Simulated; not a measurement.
# Zn_Ga in GaN (P6_3mc), charge 0, part 2 of 2

Wanted: the geometry of Zn_Ga at charge 0 in GaN (P6_3mc), and the states that it brings. We take a cell of 72 host atoms with 1 Ga taken out and 1 Zn put in.

Plane-wave PAW DFT, r2SCAN; relaxation and single points of a defect supercell.

So far: The structure; Geometry, r2SCAN.

## (3) Single point on the relaxed structure

Level of this step: plane-wave PAW DFT, r2SCAN; single point of a neutral defect supercell on the structure relaxed with r2SCAN; PAW set soft_1.

The relaxed structure is kept and the sampling changed to a 2×2×2 shifted mesh. This run also reports how far each state near the gap is spread, and the spin density at the nuclei.

The sampling is now a 2×2×2 shifted mesh.

q0_M1.point/input.yaml reads:

```yaml
crystal:
  checkpoint: "../q0_M1.relax.run"
  host: checkpoint
basis:
  ecutwfc: 500
  xc_grid: 2
hamiltonian:
  xc: r2scan
  pseudopotentials: { kind: paw, paw: { folder: soft_1 } }
kpoints:
  mp_grid: { grid: [2, 2, 2], shift: [0.5, 0.5, 0.5] }
magnetization:
  spin_polarized: true
  initial_magnetization: 1
  spin_locking: { lock_magnetization: hard }
scf:
  occupations: { method: fermi_dirac, width: 0.01 }
  max_iter: 60
output:
  forces: true
  eigenvalues: true
  charged_corrections:
    epsilon: [5.83, 5.83, 6.02]
    static_epsilon: [10.1, 10.1, 11.19]
    defect_position: [0.444444, 0.555556, 0.499553]
  eigenstates: { localisation: true }
  populations: true
  efg: {}
  band_densities: [{ bands: [v1, v1] }, { bands: [c1, c1] }]
  write_density: true
  write_potential: true
  volumetric_format: npy
checkpoint:
  read: "../q0_M1.relax.run"
  write: "../q0_M1.point.run"
  compress: false
  write_wavefunctions: false
  write_every: 100000
```

The run is started by

```console
> dft run input.yaml --threads 4 --pin off --max-ram 15073MiB --backend cpu --events-out ev --progress --plain --runs-dir out
```

Numbers of over 12 decimals in the logs are rounded to 6 here.

The program printed:

```text
[...]
crystal.checkpoint: the structure is that of <dir>, a `relax` run, at its step 6: its result, under r2scan at a charge of 0 e; 72 atoms read, 0 with a starting moment; crystal.structure_sha256 for this input is
[...]
Crystal: 72 atoms, lattice volume = 818.845 Å³
Basis set: ecut = 500 eV, 20899 PW (Γ), exchange–correlation on 144×144×160 points (8 copies of the dense FFT grid, shifted against one another)
Bands: 396, of which v1, the nominal top of the filled ones, is band 324 counted from 1 (323 counted from 0)
Symmetry: 1 space group operations
[...]
k-points: 4 of 8 (time reversal used)
[...]
Stability of the state it starts from, as read at its close in the collinear treatment: not read, because the mixer in use, unlike msr1, does not test its closes by its own steps (another_mixer); its run was given moments
Starting moments: Σ|m| = 1 μB on 72 of 72 sites; this step starts from the density that it was given
[...]
SCF iter   1: F=—  HF=-149882.811978 eV  |F-HF|=—  |Δ(HF+E_count)|=         —  Δρ=3.58e-3 (↑1.26e-3 ↓3.58e-3)  dr2=1.59e-1  dr2_τ=2.47e-3  dr2_m=2.64e-2  M=1.000 μB ∫|m|=1.213 μB  β_m=1.20  ethr=2.43e-5  ⟨swp⟩=3.5  Hψ=17976  notcnv=0
[...]
spin=Collinear: Kerker preconditioning applied to the charge; magnetization (m = ρ↑ − ρ↓) channel mixes plain (no charge-response kernel on spin).
SCF iter   2: F=—  HF=-149882.826137 eV  |F-HF|=—  |Δ(HF+E_count)|=   1.42e-2  Δρ=2.13e-3 (↑1.28e-3 ↓2.13e-3)  dr2=1.45e-1  dr2_τ=3.29e-4  dr2_m=2.16e-3  M=1.000 μB ∫|m|=1.207 μB  β_m=1.20  ethr=2.43e-5  ⟨swp⟩=2.8  Hψ=6196  notcnv=0  κ⁻¹=1.0e0(r=1)
[...]
SCF iter  19: F=-149882.817226 eV  HF=-149882.817226 eV  |F-HF|=5.27e-9  |Δ(HF+E_count)|=   1.92e-8  Δρ=1.04e-6 (↑1.04e-6 ↓9.79e-7)  dr2=3.09e-8  dr2_τ=9.09e-11  dr2_m=1.57e-10  M=1.000 μB ∫|m|=1.207 μB  ethr=9.38e-12  ⟨swp⟩=7.0  Hψ=16666  notcnv=0
SCF 1 converged in 19 iterations: F = -149882.817226 eV  dr2 = 3.09e-8
[...]
this state was not tested for a lower state beside it, because the mixer in use, unlike msr1, does not test its closes by its own steps (another_mixer; see scf.mixing.algorithm and scf.lower_state_search)
SCF converged after 19 iterations
Magnetization: 1.0000 μB (324.0000 up, 323.0000 down)
Absolute magnetization: 1.2092 μB (∫|ρ↑−ρ↓|, with the PAW one-centre terms)
[...]
Per-site moments (μB) at R_I (Å): [(0.000161081, 0.801198), (0.00189008, 0.789955), (0.016459, 0.800117), [... 69 left out ...]
Free energy (F): -149882.817226 eV
[...]
Internal energy: -149882.811908 eV  (E = F + TS)
E sigma→0 (E₀):  -149882.814567 eV
Entropy (-TS):   -0.005318 eV (-0.074 meV/atom)
Fermi energy:    9.395958 (↑ 11.001169, ↓ 9.395831) eV
[...]
--- Forces (eV/Å), atoms counted from 1 ---
  atom   1  Ga     0.04921714     0.01109779     0.02605229
  atom   2  Ga     0.20092061    -0.05318084     0.06580935
  [... 6 atoms left out ...]
  atom   9  Ga    -0.01783263     0.07472322    -0.02729088
  atom  10  Ga    -0.05308149    -0.10650876    -0.06996308
  atom  11  N     -0.16477122     0.10305974    -0.01617607
  [... 1 atom left out ...]
  atom  13  Ga    -0.05151715     0.08879937     0.00175223
  [... 12 atoms left out ...]
  atom  26  Ga     0.17873017     0.21517029    -0.12201819
  [... 7 atoms left out ...]
  atom  34  Zn     0.31968414    -0.18925776    -0.05834940
  atom  35  N     -0.08510266     0.05034507     0.07383526
  [... 4 atoms left out ...]
  atom  40  N      0.03339429    -0.02340532     0.07916096
  [... 2 atoms left out ...]
  atom  43  N     -0.16464786     0.08938495    -0.01722700
  [... 14 atoms left out ...]
  atom  58  Ga    -0.08288162    -0.27469253    -0.12242647
  [... 14 atoms left out ...]
  max |Σ_I F_I| component: 1.19e-2 eV/Å
--- PAW observables at the nuclei: V_zz in 10²¹ V/m², potentials from the cell's mean, atoms counted from 1 ---
  [... 16 lines on atoms farther from the defect left out ...]
  atom   9  Ga V_zz =    -1.433686   η = 0.1229   by run symmetry: allowed
            electrostatic potential = -4135.249843 V   contact ρ = 191344.958373 e/Å³   contact ρ_s (e/Å³): all electrons -0.257856, valence -0.253749
  atom  10  Ga V_zz =    -1.403670   η = 0.5459   by run symmetry: allowed
[...]
atom  11  N  V_zz =    -0.848796   η = 0.4040   by run symmetry: allowed
[...]
atom  13  Ga V_zz =    -1.892773   η = 0.1991   by run symmetry: allowed
[...]
atom  26  Ga V_zz =    -1.437647   η = 0.8427   by run symmetry: allowed
[...]
atom  34  Zn V_zz =    -3.070031   η = 0.9458   by run symmetry: allowed
[...]
atom  35  N  V_zz =    -0.386098   η = 0.2417   by run symmetry: allowed
[...]
atom  40  N  V_zz =    -1.861416   η = 0.1281   by run symmetry: allowed
[...]
atom  43  N  V_zz =    -0.861079   η = 0.3885   by run symmetry: allowed
[...]
atom  58  Ga V_zz =    -1.470746   η = 0.9058   by run symmetry: allowed
[...]
--- Band table (eV; the first three rows and the last of 8) ---
[...]
[... further k-points left out ...]
--- Löwdin populations: 72 sites ---
  site symbol       q [e]    m [muB]
     0     Ga     12.1489    -0.0026
     1     Ga     12.1645    -0.0098
  [... 6 atoms left out ...]
     8     Ga     12.1624    -0.0079
     9     Ga     12.1700    -0.0081
    10      N      5.9333     0.1439
  [... 1 atom left out ...]
    12     Ga     12.1667    -0.0031
  [... 12 atoms left out ...]
    25     Ga     12.1659    -0.0095
  [... 7 atoms left out ...]
    33     Zn     10.4635     0.0208
    34      N      5.9142     0.1800
  [... 4 atoms left out ...]
    39      N      5.9670     0.0554
  [... 2 atoms left out ...]
    42      N      5.9341     0.1418
  [... 14 atoms left out ...]
    57     Ga     12.1661    -0.0096
  [... 14 atoms left out ...]
  spilling = 0.001940 (of n_electrons = 647.000000)
--- Band densities, each state counted as filled ---
  window                                       electrons  max residual (eV)  cut levels
  bands: [v1, v1]                    1.000000 + 1.000000             2.1e-4           0
  bands: [c1, c1]                    1.000000 + 1.000000             1.1e-4           0
```

It took 9.1 min on 4 threads of Arm Neoverse V2, shared host; peak memory 8.1 GiB; 36 min of CPU time.

Under r2SCAN at a 2×2×2 shifted mesh the largest force component on this structure is 0.32 eV/Å, so it isn't at rest in these settings.

From eigenstates.tsv, first k-point; energies on the run's zero. The participation number counts the atoms that a state is spread over, of 72; bands count from 0.

```
spin  band  energy (eV)  occupation  participation  largest share on  share
down   317        8.782        1.00           41.2               N16   0.05
down   318        8.825        1.00           40.8               N59   0.04
down   319        8.913        1.00           44.2               N43   0.04
down   320        8.969        1.00           42.3               N71   0.04
down   321        9.037        1.00           24.6               N11   0.13
down   322        9.238        1.00           21.3               N40   0.15
down   323        9.407        0.25           12.1               N35   0.23
down   324       13.311        0.00           69.0               N24   0.02
down   325       14.093        0.00           60.0               N31   0.03
down   326       14.131        0.00           60.5               N36   0.03
down   327       14.393        0.00           68.6              Ga25   0.02
  up   318        8.791        1.00           40.9               N35   0.04
  up   319        8.843        1.00           43.8               N11   0.06
  up   320        8.905        1.00           39.6               N35   0.06
  up   321        8.940        1.00           34.4               N11   0.07
  up   322        9.179        1.00           24.4               N40   0.14
  up   323        9.206        1.00           25.4               N35   0.13
  up   324       13.280        0.00           69.1               N24   0.02
  up   325       14.069        0.00           60.1               N31   0.02
  up   326       14.098        0.00           60.6               N36   0.03
  up   327       14.383        0.00           68.3              Ga53   0.02
  up   328       14.394        0.00           64.1               Ga6   0.02
```

Valence electrons by atom (Löwdin), nearest atoms first, with the excess over far atoms of the same element, which can also hold differences between inequivalent host sites (the log counts sites from 0):

```
atom  distance from the centre (Å)  electrons  excess
Zn34                          0.04     10.463       -
 N11                          2.00      5.933   0.117
 N43                          2.01      5.934   0.118
 N35                          2.01      5.914   0.098
 N40                          2.01      5.967   0.151
Ga26                          3.17     12.166   0.017
Ga58                          3.17     12.166   0.017
Ga10                          3.17     12.170   0.021
```

The largest moments in the atoms' spheres: N35 0.13, N11 0.10, N43 0.10, N51 0.05, N59 0.05, N27 0.05 μB.

Contact couplings A = (2/3) μ0 ge μB gN μN ρs / (2S h), for each element's most abundant magnetic isotope:

```
atom  isotope  distance from the centre (Å)  contact spin density (e/Å³)  A (MHz)
 Ga2     69Ga                          3.18                       -0.397    -63.2
Ga66     69Ga                          3.18                       -0.395    -63.0
Ga58     69Ga                          3.17                       -0.380    -60.5
Ga26     69Ga                          3.17                       -0.377    -60.2
Ga10     69Ga                          3.17                       -0.349    -55.6
Ga42     69Ga                          3.18                       -0.345    -54.9
Ga33     69Ga                          3.19                       -0.305    -48.7
 Ga9     69Ga                          3.17                       -0.258    -41.1
Ga41     69Ga                          3.18                       -0.255    -40.7
Ga50     69Ga                          5.51                       -0.235    -37.5
```

Spin density in the ac plane at fractional y = 0.556, through the centre, with atoms of Ga and N and Zn within 0.45 Å of it.

Ten even steps from '0' (0.00 e/Å³) to '9' (0.16 e/Å³), each cell a mean:
```
000000000000000000000000000
000000000000000000000000000
000000000000000000000000000
000000000000000000000000000
000000000000000000000000000
000000000000000000000000000
000000000012110000000000000
000000000001220000000000000
000000000000000000000000000
000000000000000000000000000
000000000000000000000000000
000000000016920000000000000
000000000002300000000000000
000000000000000000000000000
000000000000000000000000000
000000000000000000000000000
000000000000000000000000000
000000000000000000000000000
000000000000000000000000000
000000000001110000000010000
000000000000000000000000000
000000000000000000000000000
000000000000000000000000000
000000000000000000000000000
```
Columns run along a (9.5 Å), rows up along c (10.4 Å). Atoms in or near the plane, at fractional coordinates: Ga at (0.11, 0.50), N at (0.11, 0.19), Ga at (0.11, 0.00), N at (0.11, 0.69), Zn at (0.44, 0.50), N at (0.44, 0.19), Ga at (0.44, 0.00), N at (0.45, 0.69), Ga at (0.78, 0.50), N at (0.78, 0.19), Ga at (0.78, 0.00), N at (0.78, 0.69).

Valence density in the ac plane at fractional y = 0.556, through the centre, with atoms of Ga and N and Zn within 0.45 Å of it. It is the smooth field of the valence electrons, not physical close to the nuclei.

Ten steps, logarithmic in the rise over the least value, from '0' (0 e/Å³) to '9' (31 e/Å³), each cell a mean:
```
137852111137852111137852111
112221111112321111112221111
000000011000000011000000011
000000000000000000000000000
000000000000000000000000000
112221111122321111112221111
134542111134542111134542111
135542100134542100135542100
123431000123431000123431000
012221000012210000012221000
024531000025531000024531000
148972100148962000148962100
137852111137852111137852111
112221111112211111112211111
000000010000000011000000011
000000000000000000000000000
000000000000000000000000000
112221111112221111112221111
134442111134542111134542111
135542100135542100135542100
123431000123431000123431000
012221000012221000012221000
024531000024531000024531000
148962100148962100148962100
```
Columns run along a (9.5 Å), rows up along c (10.4 Å). Atoms in or near the plane, at fractional coordinates: Ga at (0.11, 0.50), N at (0.11, 0.19), Ga at (0.11, 0.00), N at (0.11, 0.69), Zn at (0.44, 0.50), N at (0.44, 0.19), Ga at (0.44, 0.00), N at (0.45, 0.69), Ga at (0.78, 0.50), N at (0.78, 0.19), Ga at (0.78, 0.00), N at (0.78, 0.69).

Electrostatic potential energy in the ac plane at fractional y = 0.556, through the centre, with atoms of Ga and N and Zn within 0.45 Å of it. With pseudopotentials it is smooth inside the atoms' cores, unlike the true potential.

Values in eV, 13 rows by 16 columns, each cell a mean:
```
  5  18  16   6  11   7  12  22   5  10  10   6  22  10   8  11
 12   9   9  12  12  12  10   9  11  12  12  11   9  10  12  12
 10  12  12   9   5   8  12  12  11   6   6  11  12  12   7   5
  6 -20 -18   6   3   6 -13 -27   1   4   5   0 -25  -8   6   3
 10 -15 -13  10  12  12  -3 -14   7  12  12   4 -20  -3  12  12
  7  10  10   7  12  10 -10 -18   3  13  11   5  14   6  10  12
  4  33  31   4  12   5 -32 -37 -12  12   9  12  38  18   7  11
  9   6   6   9  12  12   2  -3   9  13  12   7   6   6  11  12
 12  12  12  11  10  11  13  13  12  10  11  12  12  12  11  10
  8   1   3   7   2   6   5  -1   8   3   3   8  -1   6   5   2
  6 -30 -27   8   8   9 -18 -35   0   8   8  -3 -36 -14   9   8
 10   0   1  11  13  12   4  -1   9  12  12   8  -2   5  12  12
  4  27  25   4  12   6  18  31   6  11  10   8  32  14   7  11
```
Columns run along a (9.5 Å; values clipped at the 3rd and 97th percentile), rows up along c (10.4 Å). Atoms in or near the plane, at fractional coordinates: Ga at (0.11, 0.50), N at (0.11, 0.19), Ga at (0.11, 0.00), N at (0.11, 0.69), Zn at (0.44, 0.50), N at (0.44, 0.19), Ga at (0.44, 0.00), N at (0.45, 0.69), Ga at (0.78, 0.50), N at (0.78, 0.19), Ga at (0.78, 0.00), N at (0.78, 0.69).

From the caveats of place-levels on the r2SCAN run of this state at a 2×2×2 shifted mesh, each cut to its opening words:

- charge 0 (1 μB): flagged: stability check not made

## (4) What came out

| Property | Result |
| --- | --- |
| charge | 0 |
| total moment | 1.00 μB, locked in the input |
| energy gained in the first finished relaxation of this state as set up | 1.88 eV, from the randomly displaced start |
| largest displacement from the ideal sites | 0.06 Å |
| neighbours of Zn34 | N 1.99, N 2.00, N 2.00, N 2.05, Ga 3.14, Ga 3.14, Ga 3.14, Ga 3.14, Ga 3.18, Ga 3.18, Ga 3.18, Ga 3.19, Ga 3.19, Ga 3.20 Å |
| move of Zn34 off its site | 0.04 Å |
| states at the filling edge | filled in part |
| largest moment in an atom's sphere | 0.13 μB on N35 |

**Reading.** At charge 0 the cell relaxes by 1.88 eV from its start (a figure that depends in part on that start) in its first finished relaxation; after the last one (r2SCAN) atoms stand up to 0.06 Å from the ideal sites. place-levels (r2SCAN) holds charge 0 at 1 μB, and puts (+1/0) at -0.01 eV (with band filling) and (0/−1) at 0.22 eV above the valence top, with a gap of 2.35 eV. The energy fell by 1.884 eV from the randomly displaced start; against the sites as typed, N35 ends farthest off, by 0.06 Å, once the mean shift is taken out. Under r2SCAN at a 2×2×2 shifted mesh, some levels at the filling edge are filled in part, under a smearing of 0.01 eV. Limits: r2SCAN makes the gap too small and tends to spread out bound carriers; force components of up to 0.32 eV/Å remain in a run at the final settings.

[Logs are printed without paths, hosts, clocks, repeated set-up lines and the standing remarks that a program may print on its own settings, such as how far it seeks lower states.]

[Hosts, paths, dates, database ids (printed as entryN), source tags and the programs' standing remarks are cut or masked in the printed files.]

[A defect's name tells the site on which it was built; relaxed atoms can leave that site.]

[For some hosts the program warned that the k-mesh of the response run may be too coarse for force constants and the static dielectric constant; such warnings are not shown here.]
